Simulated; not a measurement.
Consider KTiS2 (R-3m).

```xyz
4
Lattice="3.3496 5.9394 3.3496 3.3496 3.3496 5.9394 5.9394 3.3496 3.3496" Properties=species:S:1:pos:R:3 pbc="T T T"
K     6.3193    6.3193    6.3193
Ti    0.0000    0.0000    0.0000
S     9.2195    9.2195    9.2195
S     3.4191    3.4191    3.4191
```

The cell and positions are those that the Materials Project relaxed with its own functionals (PBE, PBE+U or r2SCAN), kept fixed. PAW set soft_2, made with PBE.

A constrained-RPA run (non-magnetic LDA; Ti t2g, bands v1 to c2, 6×6×6 mesh, medium accuracy) builds 3 functions on bands 1.5 eV wide, with 1.0 electrons in the window. The bare on-site interaction is 13.2 eV and the bare J 0.45 eV.

What U and J survive the screening?

On the Ti t2g shell, U = 2.45 eV (19 % of the bare value), U′ = 1.77 eV, J = 0.33 eV.

The parent state is non-magnetic and the interaction static (zero frequency); U depends on the window and the orbitals, so it belongs to this model alone.

Cost of the run (SCF and constrained RPA, LDA, KTiS2, 4 atoms, k-mesh 12×12×12, cutoff 420 eV, screening k-mesh 6×6×6): 13 min of wall time on 4 threads of Arm Neoverse V2, shared host.

[Paths, hosts, dates, memory and timing lines, banners, echoed tables and standing remarks are left out of the program output.]

[Logs are printed without paths, hosts, clocks, repeated set-up lines and the standing remarks that a program may print on its own settings, such as how far it seeks lower states.]

[Runs of the session that timed out or met a known fault of the program may be left out.]

[Hosts, paths, dates, database ids (printed as entryN), source tags and the programs' standing remarks are cut or masked in the printed files.]
